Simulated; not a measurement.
# The substitutional impurity Ca_Sn in SnO2 (P4_2/mnm) at charge −2, part 2 of 2

How does the lattice of SnO2 (P4_2/mnm) respond to Ca_Sn at charge −2, and which states lie at the filling edge? The model is a cell of 72 host atoms with 1 Sn taken out and 1 Ca put in.

Plane-wave PAW DFT, r2SCAN and PBEsol; relaxation and single points of a defect supercell at fixed charge in a uniform background.

So far: Starting point; Relaxation, r2SCAN.

### 3. Single point on the relaxed structure

Level of this step: plane-wave PAW DFT, r2SCAN; single point of a charged defect supercell on the structure relaxed with r2SCAN; PAW set soft_1.

Defect states can disperse in a cell of this size, so the energy is taken again at a 2×2×2 shifted mesh, on the relaxed structure. This run also reports how far each state near the gap is spread.

The sampling is now a 2×2×2 shifted mesh.

The input, qm2.point/input.yaml:

```yaml
crystal:
  checkpoint: "../qm2.relax.run"
  host: checkpoint
total_charge: -2
basis:
  ecutwfc: 500
  xc_grid: 2
hamiltonian:
  xc: r2scan
  pseudopotentials: { kind: paw, paw: { folder: soft_1 } }
kpoints:
  mp_grid: { grid: [2, 2, 2], shift: [0.5, 0.5, 0.5] }
scf:
  occupations: { method: fermi_dirac, width: 0.01 }
  max_iter: 80
output:
  forces: true
  eigenvalues: true
  charged_corrections:
    epsilon: [4.6, 4.6, 4.91]
    static_epsilon: [13.48, 13.48, 10.42]
    defect_position: [0.5, 0.5, 0.666667]
  eigenstates: { localisation: true }
  populations: true
  band_densities: [{ bands: [v1, v1] }, { bands: [c1, c1] }]
  write_density: true
  write_potential: true
  volumetric_format: npy
checkpoint:
  read: "../qm2.relax.run"
  write: "../qm2.point.run"
  compress: false
  write_wavefunctions: false
  write_every: 100000
```

Started as:

```console
$ dft run input.yaml --threads 8 --pin off --max-ram 15073MiB --backend cpu --events-out ev --progress --plain --runs-dir out
```

Numbers of over 12 decimals in the logs are rounded to 6 here.

Output:

```text
[...]
crystal.checkpoint: the structure is that of <dir>, a `relax` run, at its step 5: its result, under r2scan at a charge of -2 e; 72 atoms read, 0 with a starting moment; crystal.structure_sha256 for this input is
[...]
Crystal: 72 atoms, lattice volume = 869.415 Å³
Basis set: ecut = 500 eV, 22119 PW (Γ), exchange–correlation on 144×144×144 points (8 copies of the dense FFT grid, shifted against one another)
Bands: 383, of which v1, the nominal top of the filled ones, is band 311 counted from 1 (310 counted from 0)
Symmetry: 1 space group operations
[...]
k-points: 4 of 8 (time reversal used)
[...]
SCF iter   5: F=-167993.889782 eV  HF=-167993.889782 eV  |F-HF|=1.50e-8  |Δ(HF+E_count)|=   4.67e-8  Δρ=2.47e-6  dr2=3.85e-8  dr2_τ=4.97e-9  ethr=1.61e-11  ⟨swp⟩=22.0  Hψ=11541  notcnv=0
SCF 1 converged in 5 iterations: F = -167993.889782 eV  dr2 = 3.85e-8
[...]
SCF converged after 5 iterations
Free energy (F): -167993.889782 eV
[...]
Internal energy: -167993.889782 eV  (E = F + TS)
E sigma→0 (E₀):  -167993.889782 eV
Fermi energy:    10.315192 eV
[...]
--- Forces (eV/Å), atoms counted from 1 ---
  atom   1  Sn    -0.00467594     0.00003822    -0.00042658
  atom   2  Sn     0.00072007    -0.00237565     0.01757943
  [... 15 atoms left out ...]
  atom  18  O     -0.00374269    -0.00374360    -0.00768540
  [... 9 atoms left out ...]
  atom  28  O      0.00485873    -0.00662832     0.01028720
  [... 5 atoms left out ...]
  atom  34  O      0.00619031    -0.00180951    -0.00625777
  atom  35  O      0.00631874     0.00506772    -0.00226632
  [... 9 atoms left out ...]
  atom  45  O     -0.00910923     0.00322011     0.00979238
  [... 5 atoms left out ...]
  atom  51  O     -0.00272765     0.00284431    -0.00686597
  [... 4 atoms left out ...]
  atom  56  Sn     0.00208134    -0.00001372    -0.00003027
  [... 5 atoms left out ...]
  atom  62  Sn    -0.00055850     0.00044777     0.00040075
  [... 5 atoms left out ...]
  atom  68  Ca    -0.00526733    -0.00046608    -0.00311592
  [... 2 atoms left out ...]
  atom  71  O      0.00832670     0.00693383     0.00753751
  [... 1 atom left out ...]
  max |Σ_I F_I| component: 3.41e-3 eV/Å
[...]
F Makov-Payne    = n/a  (the rows are of the electrons' constant alone; dft place-levels tells what screens the charge)
[...]
--- Band table (eV) ---
[...]
[... further k-points left out ...]
--- Löwdin populations: 72 sites ---
  site symbol       q [e]
     0     Sn     12.1602
     1     Sn     12.1600
  [... 15 atoms left out ...]
    17      O      6.9708
  [... 9 atoms left out ...]
    27      O      6.9813
  [... 5 atoms left out ...]
    33      O      6.9813
    34      O      6.8742
  [... 9 atoms left out ...]
    44      O      6.9815
  [... 5 atoms left out ...]
    50      O      6.9815
  [... 4 atoms left out ...]
    55     Sn     12.1720
  [... 5 atoms left out ...]
    61     Sn     12.1720
  [... 5 atoms left out ...]
    67     Ca      8.2345
  [... 2 atoms left out ...]
    70      O      6.9709
  [... 1 atom left out ...]
  spilling = 0.005422 (of n_electrons = 622.000000)
--- Band densities, each state counted as filled ---
  window                                       electrons  max residual (eV)  cut levels
  bands: [v1, v1]                               2.000000             3.4e-9           0
  bands: [c1, c1]                               2.000000             2.4e-4           0
```

The job ended after 1.7 min (8 threads of Arm Neoverse V1, shared host; peak memory 7.3 GiB; 13 min of CPU time).

Under r2SCAN at a 2×2×2 shifted mesh the largest force component on this structure is 0.02 eV/Å.

States next to the filling edge at the first k-point, on the run's own zero (eigenstates.tsv). The participation number counts the atoms that a state is spread over, of 72; bands count from 0.

```csv
spin,band,energy (eV),occupation,participation,largest share on,share
both,305,8.421,2.00,12.9,O34,0.14
both,306,8.432,2.00,26.3,O51,0.08
both,307,8.553,2.00,12.9,O18,0.15
both,308,8.578,2.00,13.8,O45,0.13
both,309,8.647,2.00,9.6,O51,0.16
both,310,8.810,2.00,17.6,O28,0.11
both,311,11.817,0.00,68.1,Sn2,0.02
both,312,13.224,0.00,46.3,Sn50,0.04
both,313,13.448,0.00,49.7,Sn14,0.04
both,314,13.532,0.00,60.2,Sn7,0.03
both,315,13.987,0.00,57.6,Sn25,0.03
```

Under r2SCAN at the first k-point of a 2×2×2 shifted mesh, the highest filled state is spread over 18 of 72 atoms, and the lowest empty one, 3.01 eV above it, is spread over 68 of 72 atoms.

Löwdin populations of the atoms near the centre, and their excess over far atoms of the same element, which can also hold differences between inequivalent host sites (the log counts sites from 0):

```csv
atom,distance from the centre (Å),electrons,excess
Ca68,0.01,8.235,-
O18,2.18,6.971,0.094
O71,2.20,6.971,0.094
O28,2.24,6.981,0.105
O34,2.24,6.981,0.105
O45,2.24,6.981,0.105
O51,2.24,6.981,0.105
Sn62,3.19,12.172,0.013
```

Smooth density of the highest filled band in the ab plane at fractional z = 0.667, through the centre, with atoms of Sn and O and Ca within 0.45 Å of it.

Ten steps, logarithmic in the rise over the least value, from '_' (0.00 Å⁻³) to '@' (0.20 Å⁻³), each cell a mean:
```
__________________..__________________________________
______________..::--..____________________..::::______
______________::++++::__________________..--++==..____
______________..==++++--..________________::==++==::__
__________________++++--..____....::..______..==--::__
______..__________::::..____..::======..______....____
__..::--::__________________..--**%%**::..____________
__..==**++--::______________..==##@@%%##==::__________
__..::--****--..______________::==**@@@@**--..________
________====::____________________==****==::__________
________....______________________..----::..__________
______________________________________________________
____________........__________________________________
__________..::==++==::____________________::::..______
__________..--**%%##--..________________..==**==....__
__________..==##@@@@%%++::______________..==****++::..
____________::--==@@@@**--________________....++==::__
________________--****==::________..__________::::..__
____..::::______..----::..____..--==::________________
__..--++==..______....________::++**==..______________
____::--++==::________________..::==**==..____________
______..==--..____________________--==--..____________
________....______________________......______________
______________________________________________________
```
Columns run along a (9.5 Å), rows up along b (9.5 Å). Atoms in or near the plane, at fractional coordinates: Sn at (0.00, 0.00), O at (0.15, 0.15), O at (0.34, 0.34), Sn at (0.00, 0.50), O at (0.15, 0.65), O at (0.35, 0.85), Sn at (0.50, 0.00), O at (0.65, 0.15), O at (0.85, 0.35), Ca at (0.50, 0.50), O at (0.66, 0.66), O at (0.85, 0.85).

Smooth density of the lowest empty band in the ab plane at fractional z = 0.667, through the centre, with atoms of Sn and O and Ca within 0.45 Å of it.

Ten even steps from '_' (-0.004 Å⁻³) to '@' (0.060 Å⁻³), each cell a mean:
```
____....____________......____......____________....__
........______________..............__________..__....
........________::--::............__________::--::__..
______________..--**--..____..____________..::==::____
________________..::..______________________......____
______________________________________________________
______......______________________::==::______________
____..--++--..__________________..::@@++..____________
..__..--==::____________________..::::::__________....
............____________________....____________......
........______________________________________........
____....______________________________________......__
__........____________________________________......__
........________________________________________......
........________........__________________..::::..__..
__..__________::**++::..__________________..==++::____
______________::##**..____________________..::--..____
________________....__________________________________
________..________________________....________________
____..::--..____________________..--==..______________
..__..====::__________........__..==++::________......
....__..::..________..................________........
......______________..............____________........
____....____________......____......__________......__
```
Columns run along a (9.5 Å), rows up along b (9.5 Å). Atoms in or near the plane, at fractional coordinates: Sn at (0.00, 0.00), O at (0.15, 0.15), O at (0.34, 0.34), Sn at (0.00, 0.50), O at (0.15, 0.65), O at (0.35, 0.85), Sn at (0.50, 0.00), O at (0.65, 0.15), O at (0.85, 0.35), Ca at (0.50, 0.50), O at (0.66, 0.66), O at (0.85, 0.85).

Valence density in the ab plane at fractional z = 0.667, through the centre, with atoms of Sn and O and Ca within 0.45 Å of it. It is the smooth field of the valence electrons, not physical close to the nuclei.

Ten even steps from '0' (0 e/Å³) to '9' (11 e/Å³), each cell a mean:
```
741000000000376200000000025
110000000000111000000001001
000000002421000000000134200
000000003641000000000146300
000000001320000000000022100
000000000000000000000000000
000110000000000001210000000
001353000000000015620000000
001363000000000014520000000
000111000000000001100000000
420000000000132100000000013
951000000000354200000000027
741000000000244100000000025
110000000000011000000000001
000000002310000000000133100
000000014630000000000156300
000000002420000000000023100
000000000000000000000000000
000010000000000001100000000
001352000000000025410000000
001463000000000025510000000
000121000000000011100000000
420000000000243100000000013
951000000001598300000000027
```
Columns run along a (9.5 Å), rows up along b (9.5 Å). Atoms in or near the plane, at fractional coordinates: Sn at (0.00, 0.00), O at (0.15, 0.15), O at (0.34, 0.34), Sn at (0.00, 0.50), O at (0.15, 0.65), O at (0.35, 0.85), Sn at (0.50, 0.00), O at (0.65, 0.15), O at (0.85, 0.35), Ca at (0.50, 0.50), O at (0.66, 0.66), O at (0.85, 0.85).

### 4. Single point, PBEsol

PBEsol on the same structure is run to see how far the result rests on the functional, though not on the errors that semilocal functionals share; the sampling changes too, to one point at (¼, ¼, ¼), so differences hold both changes.

The sampling is now one point at (¼, ¼, ¼).

The input, qm2.pbesol/input.yaml:

```yaml
crystal:
  checkpoint: "../qm2.relax.run"
  host: checkpoint
total_charge: -2
basis:
  ecutwfc: 420
  xc_grid: 2
hamiltonian:
  xc: pbesol
  pseudopotentials: { kind: paw, paw: { folder: soft_1 }, xc_functional: pbe }
kpoints:
  mp_grid: { grid: [1, 1, 1], shift: [0.25, 0.25, 0.25] }
scf:
  occupations: { method: fermi_dirac, width: 0.01 }
  max_iter: 80
output:
  forces: true
  eigenvalues: true
  charged_corrections:
    epsilon: [4.6, 4.6, 4.91]
    static_epsilon: [13.48, 13.48, 10.42]
    defect_position: [0.5, 0.5, 0.666667]
checkpoint:
  write: "../qm2.pbesol.run"
  compress: false
  write_wavefunctions: false
  write_every: 100000
```

Output:

```text
[...]
Crystal: 72 atoms, lattice volume = 869.415 Å³
Basis set: ecut = 420 eV, 16953 PW (Γ), exchange–correlation on 128×128×144 points (8 copies of the dense FFT grid, shifted against one another)
Bands: 383, of which v1, the nominal top of the filled ones, is band 311 counted from 1 (310 counted from 0)
Symmetry: 1 space group operations
[...]
k-points: 1
[...]
SCF iter   1: F=—  HF=-165552.982597 eV  |F-HF|=—  |Δ(HF+E_count)|=         —  Δρ=6.72e-2  dr2=4.28e1  ethr=3.10e-3  ⟨swp⟩=8.0  Hψ=1766  notcnv=0  defer=34
[...]
SCF iter   5: F=—  HF=-165542.763447 eV  |F-HF|=—  |Δ(HF+E_count)|=   2.46e-3  Δρ=5.26e-4  dr2=2.22e-3  ethr=4.89e-6  ⟨swp⟩=2.0  Hψ=468  notcnv=0  defer=45
[...]
--- Forces (eV/Å), atoms counted from 1 ---
  atom   1  Sn    -0.02248619    -0.01798489    -0.00114183
  atom   2  Sn     0.00125913    -0.00149229     0.00747585
  [... 15 atoms left out ...]
  atom  18  O      0.17100264     0.17077924    -0.00525586
  [... 9 atoms left out ...]
  atom  28  O      0.12247711    -0.12279696     0.19258924
  [... 5 atoms left out ...]
  atom  34  O      0.12211890    -0.12008508    -0.18897622
  atom  35  O      0.03727299     0.02948294    -0.00178550
  [... 9 atoms left out ...]
  atom  45  O     -0.12482191     0.12133095     0.19217242
  [... 5 atoms left out ...]
  atom  51  O     -0.12052499     0.11930980    -0.18954030
  [... 4 atoms left out ...]
  atom  56  Sn     0.00066447    -0.00095034     0.08754698
  [... 5 atoms left out ...]
  atom  62  Sn     0.00040105     0.00161785    -0.08715580
  [... 5 atoms left out ...]
  atom  68  Ca    -0.00589128    -0.00144834    -0.00282823
  [... 2 atoms left out ...]
  atom  71  O     -0.16784826    -0.16887411     0.00516387
  [... 1 atom left out ...]
  max |Σ_I F_I| component: 1.26e-6 eV/Å
[...]
--- Band table (eV) ---
[...]
[key lines of the parts left out:]
SCF converged after 9 iterations
Free energy (F): -165542.765190 eV
Fermi energy:    10.246758 eV
```

Elapsed: 18 s, on 8 threads; peak memory 1.9 GiB; 2.2 min of CPU time.

Under PBEsol at one point at (¼, ¼, ¼) the largest force component on this structure is 0.19 eV/Å, so it isn't at rest in these settings. Filled and empty levels lie 2.32 eV apart, against 3.01 eV under r2SCAN at the same k-points.

From the caveats of place-levels on the r2SCAN run of this state at a 2×2×2 shifted mesh, each cut to its opening words:

- charge −2: it parts from the run at its places by a charge that spreads by about 3.5 Å along one vector (1.7 Å or more is wide), by its potential at epsilon [4.6, 4.6, [...]
- charge −2: the far atoms show a dipole or second moment of the defect's charge, for which the correction takes or leaves out 0.061 eV: further moments aren't read, and [...]

### 5. What came out

| Quantity | Value |
| --- | --- |
| charge | −2 |
| total moment | none, the run has no spin polarisation |
| energy gained in the first finished relaxation of this state as set up | 3.79 eV, from the randomly displaced start |
| largest displacement from the ideal sites (r2SCAN) | 0.18 Å |
| neighbours of Ca68 (r2SCAN) | O 2.19, O 2.19, O 2.24, O 2.24, O 2.24, O 2.24 Å |
| move of Ca68 off its site | 0.00 Å |
| highest filled state at the first k-point | spread over 18 of 72 atoms |
| lowest empty state at the first k-point | 3.01 eV above it, spread over 68 of 72 atoms |

**Reading.** At charge −2 the cell relaxes by 3.79 eV from its start (a figure that depends in part on that start) in its first finished relaxation; after the last one (r2SCAN) atoms stand up to 0.18 Å from the ideal sites; at the first k-point the highest filled state is spread over 18 of 72 atoms and the lowest empty one lies 3.01 eV above it. place-levels (r2SCAN) holds charge −2 at 0 μB, and puts (−1/−2) at 0.44 eV above the valence top, with a gap of 1.80 eV. The energy fell by 3.787 eV from the randomly displaced start; against the sites as typed, O45 ends farthest off, by 0.18 Å, once the mean shift is taken out. Against a neutral run at the same places, place-levels reads the difference in charge as wide (3.49 Å where it is widest against the cell, wide from 1.66 Å); the carrier so read can be that of either run. Limits: r2SCAN makes the gap too small and tends to spread out bound carriers; spin–orbit coupling, which can matter with heavy atoms, is left out.

[Logs are printed without paths, hosts, clocks, repeated set-up lines and the standing remarks that a program may print on its own settings, such as how far it seeks lower states.]

[Hosts, paths, dates, database ids (printed as entryN), source tags and the programs' standing remarks are cut or masked in the printed files.]

[A defect's name tells the site on which it was built; relaxed atoms can leave that site.]

[For some hosts the program warned that the k-mesh of the response run may be too coarse for force constants and the static dielectric constant; such warnings are not shown here.]
